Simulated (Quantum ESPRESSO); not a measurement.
# NaF (Fm-3m): phonons against volume, part 5 of 8

Wanted: mode Grüneisen parameters of NaF and a free-energy fit over volumes.

Experimental results on record:
- volume expansion coefficient 95.1 1e-6/K and heat capacity C_P per formula unit 46.9 J/mol/K near room temperature (given in “High-Throughput Prediction of Finite-Temperature Properties using the Quasi-Harmonic Approximation”, 2016, arXiv:1603.06924)
- volume expansion coefficient 102.6 1e-6/K near room temperature (given in “Descriptors for thermal expansion in solids”, 2017, arXiv:1701.03966)

Quantum ESPRESSO 7.5; DFT PBEsol, scalar-relativistic, plane waves, PseudoDojo norm-conserving pseudopotentials.

So far. Step 4 (Self-consistent run): On a basis chosen for the relaxed cell the pressure is 0.002 GPa, small enough for phonons. Step 5 (Zone-centre response): The Born charges sum to zero within 7.9e-4 e; the rest is removed before use. Acoustic frequencies in this log differ from zero by the error of the sum rule, which ph.x does not impose. This version of ph.x has a suspected fault in its gradient-corrected response, so the tensors carry some doubt.

## (6) Forces on a displaced cell

One atom (for the harmonic constants) or a pair of atoms (for the cubic ones) is moved by a few hundredths of an ångström; the forces on all atoms give a column of force constants. The threshold is tight because the forces are small.

System of this step: NaF. It takes space group Imm2 (No. 44, orthorhombic). The conventional cell has a = 6.545 Å, b = 9.256 Å, c = 6.545 Å, α = 90.00°, β = 90.00°, γ = 90.00°. Nearest to Na lie 6 F at 2.31 Å. Na has 6 F at 2.31 to 2.33 Å nearest. Nearest to Na lie 6 F at 2.30 to 2.31 Å. Nearest to F lie 6 Na at 2.30 to 2.33 Å. Nearest to F lie 6 Na at 2.31 Å. Farther neighbours and most contacts between anions are not listed.

The input, disp-00002.in:

```
&CONTROL
  calculation = 'scf'
  prefix      = 'x'
  outdir      = './tmp'
  pseudo_dir  = './pseudo'
  tprnfor     = .true.
  disk_io     = 'none'
/
&SYSTEM
  ibrav       = 0
  nat         = 16
  ntyp        = 2
  ecutwfc     = 88.0
  occupations = 'fixed'
  nbnd        = 66
/
&ELECTRONS
  conv_thr         = 1.0d-11
  mixing_beta      = 0.7
  electron_maxstep = 100
/
ATOMIC_SPECIES
 Na     22.9898  Na.upf
 F      18.9984  F.upf
CELL_PARAMETERS angstrom
     0.000000000    4.628106452    4.628106452
     4.628106452    0.000000000    4.628106452
     4.628106452    4.628106452    0.000000000
ATOMIC_POSITIONS crystal
 Na     0.000000000   0.000000000   0.000000000
 Na     0.500000000   0.000000000   0.000000000
 Na     0.000000000   0.500000000   0.000000000
 Na     0.500000000   0.500000000   0.000000000
 Na     0.000000000   0.000000000   0.500000000
 Na     0.500000000   0.000000000   0.500000000
 Na     0.000000000   0.500000000   0.500000000
 Na     0.500000000   0.500000000   0.500000000
 F      0.253055707   0.250000000   0.250000000
 F      0.750000000   0.250000000   0.250000000
 F      0.250000000   0.750000000   0.250000000
 F      0.750000000   0.750000000   0.250000000
 F      0.250000000   0.250000000   0.750000000
 F      0.750000000   0.250000000   0.750000000
 F      0.250000000   0.750000000   0.750000000
 F      0.750000000   0.750000000   0.750000000
K_POINTS automatic
 3 3 3 0 0 0
```

Command:

```bash
OMP_NUM_THREADS=1 mpirun -n 4 pw.x -nk 4 -in disp-00002.in > disp-00002.out
```

Output:

```text
[banner, memory and clock lines left out]
Program PWSCF v.7.5

     Message from routine setup:
     using ibrav=0 with symmetry is DISCOURAGED, use correct ibrav instead

     G-vector sticks info

     bravais-lattice index     =            0
     lattice parameter (alat)  =      12.3685  a.u.
     unit-cell volume          =    1337.9399 (a.u.)^3
     number of atoms/cell      =           16
     number of atomic types    =            2
     number of electrons       =       128.00
     number of Kohn-Sham states=           66
     kinetic-energy cutoff     =      88.0000  Ry
     charge density cutoff     =     352.0000  Ry
     scf convergence threshold =      1.0E-11
     mixing beta               =       0.7000
     number of iterations used =            8  plain     mixing
     Exchange-correlation= PBESOL
                           (   1   4  10   8   0   0   0)

     celldm(1)=  12.368505  celldm(2)=   0.000000  celldm(3)=   0.000000
     celldm(4)=   0.000000  celldm(5)=   0.000000  celldm(6)=   0.000000

     crystal axes: (cart. coord. in units of alat)
               a(1) = (   0.000000   0.707107   0.707107 )
               a(2) = (   0.707107   0.000000   0.707107 )
               a(3) = (   0.707107   0.707107   0.000000 )

     reciprocal axes: (cart. coord. in units 2 pi/alat)
               b(1) = ( -0.707107  0.707107  0.707107 )
               b(2) = (  0.707107 -0.707107  0.707107 )
               b(3) = (  0.707107  0.707107 -0.707107 )

     PseudoPot. # 1 for Na read from file:
     ./pseudo/Na.upf
     Pseudo is Norm-conserving, Zval =  9.0
     Using radial grid of 2016 points,  4 beta functions with:
                l(1) =   0
                l(2) =   0
                l(3) =   1
                l(4) =   1

     PseudoPot. # 2 for F  read from file:
     ./pseudo/F.upf
     Pseudo is Norm-conserving + core correction, Zval =  7.0
     Using radial grid of  832 points,  5 beta functions with:
                l(1) =   0
                l(2) =   0
                l(3) =   1
                l(4) =   1
                l(5) =   2

     atomic species   valence    mass     pseudopotential
     Na                9.00    22.98980     Na( 1.00)
     F                 7.00    18.99840     F ( 1.00)

      4 Sym. Ops. (no inversion) found ( 2 have fractional translation)

   Cartesian axes

     site n.     atom                  positions (alat units)
         1        Na     tau(   1) = (   0.0000000   0.0000000   0.0000000  )
         2        Na     tau(   2) = (   0.0000000   0.3535534   0.3535534  )
         3        Na     tau(   3) = (   0.3535534   0.0000000   0.3535534  )
         4        Na     tau(   4) = (   0.3535534   0.3535534   0.7071068  )
         5        Na     tau(   5) = (   0.3535534   0.3535534   0.0000000  )
         6        Na     tau(   6) = (   0.3535534   0.7071068   0.3535534  )
         7        Na     tau(   7) = (   0.7071068   0.3535534   0.3535534  )
         8        Na     tau(   8) = (   0.7071068   0.7071068   0.7071068  )
         9        F      tau(   9) = (   0.3535534   0.3557141   0.3557141  )
        10        F      tau(  10) = (   0.3535534   0.7071068   0.7071068  )
        11        F      tau(  11) = (   0.7071068   0.3535534   0.7071068  )
        12        F      tau(  12) = (   0.7071068   0.7071068   1.0606602  )
        13        F      tau(  13) = (   0.7071068   0.7071068   0.3535534  )
        14        F      tau(  14) = (   0.7071068   1.0606602   0.7071068  )
        15        F      tau(  15) = (   1.0606602   0.7071068   0.7071068  )
        16        F      tau(  16) = (   1.0606602   1.0606602   1.0606602  )

     number of k points=     8
                       cart. coord. in units 2pi/alat
        k(    1) = (   0.0000000   0.0000000   0.0000000), wk =   0.0740741
        k(    2) = (   0.2357023   0.2357023  -0.2357023), wk =   0.2962963
        k(    3) = (   0.4714045   0.0000000  -0.0000000), wk =   0.1481481
        k(    4) = (  -0.0000000  -0.4714045   0.4714045), wk =   0.1481481
        k(    5) = (   0.2357023   0.2357023   0.2357023), wk =   0.2962963
        k(    6) = (   0.0000000   0.4714045  -0.0000000), wk =   0.2962963
        k(    7) = (  -0.4714045   0.0000000  -0.4714045), wk =   0.5925926
        k(    8) = (   0.0000000   0.4714045   0.4714045), wk =   0.1481481

     Dense  grid:   149125 G-vectors     FFT dimensions: (  80,  80,  80)

     Initial potential from superposition of free atoms

     starting charge     127.9487, renormalised to     128.0000
     Starting wfcs are   72 randomized atomic wfcs

     per-process dynamical memory:   179.5 Mb

     Self-consistent Calculation

     iteration #  1     ecut=    88.00 Ry     beta= 0.70
     Davidson diagonalization with overlap
     ethr =  1.00E-02,  avg # of iterations =  2.0

     total energy              =   -1124.09253516 Ry
     estimated scf accuracy    <       1.67307783 Ry

     iteration #  2     ecut=    88.00 Ry     beta= 0.70
     Davidson diagonalization with overlap
     ethr =  1.31E-03,  avg # of iterations =  2.8

     total energy              =   -1124.58176377 Ry
     estimated scf accuracy    <       1.55503794 Ry

     iteration #  3     ecut=    88.00 Ry     beta= 0.70
     Davidson diagonalization with overlap
     ethr =  1.21E-03,  avg # of iterations =  2.0

     total energy              =   -1124.87002915 Ry
     estimated scf accuracy    <       0.00866023 Ry

     iteration #  4     ecut=    88.00 Ry     beta= 0.70
     Davidson diagonalization with overlap
     ethr =  6.77E-06,  avg # of iterations =  3.5

     total energy              =   -1124.87178069 Ry
     estimated scf accuracy    <       0.00374991 Ry

     iteration #  5     ecut=    88.00 Ry     beta= 0.70
     Davidson diagonalization with overlap
     ethr =  2.93E-06,  avg # of iterations =  2.0

     total energy              =   -1124.87216189 Ry
     estimated scf accuracy    <       0.00014600 Ry

     iteration #  6     ecut=    88.00 Ry     beta= 0.70
     Davidson diagonalization with overlap
     ethr =  1.14E-07,  avg # of iterations =  2.0

     total energy              =   -1124.87222111 Ry
     estimated scf accuracy    <       0.00002705 Ry

     iteration #  7     ecut=    88.00 Ry     beta= 0.70
     Davidson diagonalization with overlap
     ethr =  2.11E-08,  avg # of iterations =  1.0

     total energy              =   -1124.87221603 Ry
     estimated scf accuracy    <       0.00001566 Ry

     iteration #  8     ecut=    88.00 Ry     beta= 0.70
     Davidson diagonalization with overlap
     ethr =  1.22E-08,  avg # of iterations =  2.0

     total energy              =   -1124.87221692 Ry
     estimated scf accuracy    <       0.00000164 Ry

     iteration #  9     ecut=    88.00 Ry     beta= 0.70
     Davidson diagonalization with overlap
     ethr =  1.28E-09,  avg # of iterations =  2.0

     total energy              =   -1124.87221707 Ry
     estimated scf accuracy    <       0.00000011 Ry

     iteration # 10     ecut=    88.00 Ry     beta= 0.70
     Davidson diagonalization with overlap
     ethr =  8.22E-11,  avg # of iterations =  2.0

     total energy              =   -1124.87221710 Ry
     estimated scf accuracy    <       0.00000001 Ry

     iteration # 11     ecut=    88.00 Ry     beta= 0.70
     Davidson diagonalization with overlap
     ethr =  1.06E-11,  avg # of iterations =  2.0

     total energy              =   -1124.87221710 Ry
     estimated scf accuracy    <          2.5E-11 Ry

     iteration # 12     ecut=    88.00 Ry     beta= 0.70
     Davidson diagonalization with overlap
     ethr =  1.00E-13,  avg # of iterations =  2.0

     End of self-consistent calculation

          k = 0.0000 0.0000 0.0000 ( 18643 PWs)   bands (ev):

   -45.8930 -45.8854 -45.8752 -45.8716 -45.8715 -45.8673 -45.8558 -45.8531
   -18.7937 -18.7936 -18.7936 -18.7936 -18.1247 -18.0826 -18.0823 -18.0820
   -17.9947 -17.9945 -17.9939 -17.9930 -17.9923 -17.9914 -17.9534 -17.9533
   -17.9511 -17.9491 -17.9491 -17.9477 -17.9457 -17.9457 -17.9340 -17.9317
   -17.9291 -17.8717 -17.8716 -17.8705 -17.1304 -17.1304 -17.1303 -17.1298
    -0.7419  -0.7418  -0.7418  -0.7418  -0.4292  -0.4292  -0.4291   0.4582
     0.4582   0.4582   0.4583   0.4583   0.4584   0.6126   0.6126   0.6126
     0.6126   0.6127   0.6127   0.6127   0.6128   0.8687   0.8687   0.8687
     7.0890  11.5322

          k = 0.2357 0.2357-0.2357 ( 18678 PWs)   bands (ev):

   -45.8906 -45.8868 -45.8744 -45.8726 -45.8705 -45.8683 -45.8555 -45.8541
   -18.6995 -18.6799 -18.6794 -18.6790 -18.4345 -18.3745 -18.3735 -18.3725
   -18.0265 -18.0259 -18.0244 -17.9840 -17.9832 -17.9828 -17.9740 -17.9735
   -17.9724 -17.9633 -17.9600 -17.9586 -17.9450 -17.9434 -17.9380 -17.9357
   -17.5925 -17.5296 -17.5295 -17.5291 -17.2592 -17.2373 -17.2373 -17.2369
    -0.5450  -0.5438  -0.5425  -0.4090  -0.3469  -0.3462  -0.3454   0.2966
     0.2998   0.3028   0.3755   0.4147   0.4172   0.4199   0.4958   0.4958
     0.4959   0.5729   0.5730   0.5731   0.6754   0.6755   0.8034   0.8035
     8.0188   9.9973

          k = 0.4714 0.0000-0.0000 ( 18650 PWs)   bands (ev):

[...]
8.3046  10.9465

          k =-0.0000-0.4714 0.4714 ( 18642 PWs)   bands (ev):

[...]
9.2688   9.9160

          k = 0.2357 0.2357 0.2357 ( 18678 PWs)   bands (ev):

[...]
8.0188   9.9974

          k = 0.0000 0.4714-0.0000 ( 18650 PWs)   bands (ev):

[...]
8.3046  10.9465

          k =-0.4714 0.0000-0.4714 ( 18642 PWs)   bands (ev):

[...]
9.2688   9.9219

          k = 0.0000 0.4714 0.4714 ( 18642 PWs)   bands (ev):

   -45.8904 -45.8853 -45.8751 -45.8730 -45.8705 -45.8683 -45.8571 -45.8532
   -18.5780 -18.5721 -18.5718 -18.5468 -18.5466 -18.5280 -18.5260 -18.5224
   -18.0387 -18.0192 -18.0147 -18.0035 -17.9977 -17.9900 -17.9839 -17.9767
   -17.9708 -17.9695 -17.9660 -17.9601 -17.9591 -17.9559 -17.9548 -17.9334
   -17.3992 -17.3879 -17.3867 -17.3668 -17.3646 -17.3514 -17.3500 -17.3450
    -0.3201  -0.3200  -0.2815  -0.2812  -0.1989  -0.1987  -0.1723  -0.0544
    -0.0466   0.1282   0.1282   0.3360   0.3360   0.4519   0.4520   0.5261
     0.5303   0.5304   0.6007   0.6009   0.6092   0.6424   0.6425   0.7315
     9.2686   9.9163

     highest occupied, lowest unoccupied level (ev):     0.8687    7.0890

!    total energy              =   -1124.87221710 Ry
     estimated scf accuracy    <          5.4E-12 Ry

     The total energy is the sum of the following terms:
     one-electron contribution =    -619.53556569 Ry
     hartree contribution      =     361.37622752 Ry
     xc contribution           =    -195.91796291 Ry
     ewald contribution        =    -670.79491603 Ry

     convergence has been achieved in  12 iterations

     Forces acting on atoms (cartesian axes, Ry/au):

     atom    1 type  1   force =     0.00000266   -0.00006760   -0.00006760
     atom    2 type  1   force =     0.00000136    0.00013996    0.00013996
     atom    3 type  1   force =    -0.00000000    0.00036656    0.00014043
     atom    4 type  1   force =     0.00000000    0.00013909    0.00042747
     atom    5 type  1   force =    -0.00000000    0.00014043    0.00036656
     atom    6 type  1   force =     0.00000000    0.00042747    0.00013909
     atom    7 type  1   force =    -0.00000136    0.00013996    0.00013996
     atom    8 type  1   force =    -0.00000266   -0.00006760   -0.00006760
     atom    9 type  2   force =     0.00000000   -0.00205139   -0.00205139
     atom   10 type  2   force =     0.00000000    0.00056371    0.00056371
     atom   11 type  2   force =     0.00033937   -0.00007823    0.00022420
     atom   12 type  2   force =    -0.00033937    0.00022420   -0.00007823
     atom   13 type  2   force =     0.00033937    0.00022420   -0.00007823
     atom   14 type  2   force =    -0.00033937   -0.00007823    0.00022420
     atom   15 type  2   force =    -0.00000000   -0.00011517   -0.00011517
     atom   16 type  2   force =    -0.00000000    0.00009265    0.00009265

     Total force =     0.003254     Total SCF correction =     0.000000
     Message from routine punch:
     Nothing written, as per user request (disk_io='none')
```

It took 83 s on 4 MPI ranks of Intel Xeon Platinum 8259CL at 2.50GHz (Skylake/Cascade Lake), shared host.

Force by atom:

| atom | x (eV/Å) | y (eV/Å) | z (eV/Å) | size |
| --- | --- | --- | --- | --- |
| Na1 | 0.0001 | -0.0017 | -0.0017 | 0.0025 |
| Na2 | 0.0000 | 0.0036 | 0.0036 | 0.0051 |
| Na3 | 0.0000 | 0.0094 | 0.0036 | 0.0101 |
| Na4 | 0.0000 | 0.0036 | 0.0110 | 0.0116 |
| Na5 | 0.0000 | 0.0036 | 0.0094 | 0.0101 |
| Na6 | 0.0000 | 0.0110 | 0.0036 | 0.0116 |
| Na7 | 0.0000 | 0.0036 | 0.0036 | 0.0051 |
| Na8 | -0.0001 | -0.0017 | -0.0017 | 0.0025 |
| F9 | 0.0000 | -0.0527 | -0.0527 | 0.0746 |
| F10 | 0.0000 | 0.0145 | 0.0145 | 0.0205 |
| F11 | 0.0087 | -0.0020 | 0.0058 | 0.0107 |
| F12 | -0.0087 | 0.0058 | -0.0020 | 0.0107 |
| F13 | 0.0087 | 0.0058 | -0.0020 | 0.0107 |
| F14 | -0.0087 | -0.0020 | 0.0058 | 0.0107 |
| F15 | 0.0000 | -0.0030 | -0.0030 | 0.0042 |
| F16 | 0.0000 | 0.0024 | 0.0024 | 0.0034 |

At this level the gap is 6.22 eV on the k-mesh of the self-consistent run, which can miss the band edges.

## (7) A displaced supercell

One atom (for the harmonic constants) or a pair of atoms (for the cubic ones) is moved by a few hundredths of an ångström; the forces on all atoms give a column of force constants. The threshold is tight because the forces are small.

disp-00001.in, as its differences from disp-00002.in of step 6:

```diff
@@ -29,3 +29,3 @@
 ATOMIC_POSITIONS crystal
- Na     0.000000000   0.000000000   0.000000000
+ Na     0.003055707   0.000000000   0.000000000
  Na     0.500000000   0.000000000   0.000000000
@@ -37,3 +37,3 @@
  Na     0.500000000   0.500000000   0.500000000
- F      0.253055707   0.250000000   0.250000000
+ F      0.250000000   0.250000000   0.250000000
  F      0.750000000   0.250000000   0.250000000
```

Command:

```bash
OMP_NUM_THREADS=1 mpirun -n 4 pw.x -nk 4 -in disp-00001.in > disp-00001.out
```

Output:

```text
[banner, memory and clock lines left out]
Program PWSCF v.7.5

     Message from routine setup:
     using ibrav=0 with symmetry is DISCOURAGED, use correct ibrav instead

     G-vector sticks info

     bravais-lattice index     =            0
     lattice parameter (alat)  =      12.3685  a.u.
     unit-cell volume          =    1337.9399 (a.u.)^3
     number of atoms/cell      =           16
     number of atomic types    =            2
     number of electrons       =       128.00
[...]
atom    1 type  1   force =    -0.00000000   -0.00232432   -0.00232432
     atom    2 type  1   force =    -0.00000000    0.00068128    0.00068128
     atom    3 type  1   force =     0.00044571   -0.00007209    0.00023544
[...]
atom   15 type  2   force =     0.00000236    0.00015388    0.00015388
     atom   16 type  2   force =     0.00000231   -0.00005364   -0.00005364

     Total force =     0.003717     Total SCF correction =     0.000000
     Message from routine punch:
     Nothing written, as per user request (disk_io='none')
[key lines of the parts left out:]
!    total energy              =   -1124.87212339 Ry
convergence has been achieved in  13 iterations
```

It took 85 s on 4 MPI ranks; 5.7 min of CPU time.

[end of part 5 of 8]

[Logs are printed without paths, hosts, clocks, repeated set-up lines and the standing remarks that a program may print on its own settings, such as how far it seeks lower states.]

[Hosts, paths, dates, database ids (printed as entryN), source tags and the programs' standing remarks are cut or masked in the printed files.]

[A step with changed settings may run another functional than the one named; its input shows which.]

[Pressures of single members of a volume series are the stress at the run's cutoff; with an incomplete basis they can lie off −dE/dV of the same runs, and they are not shown converged.]
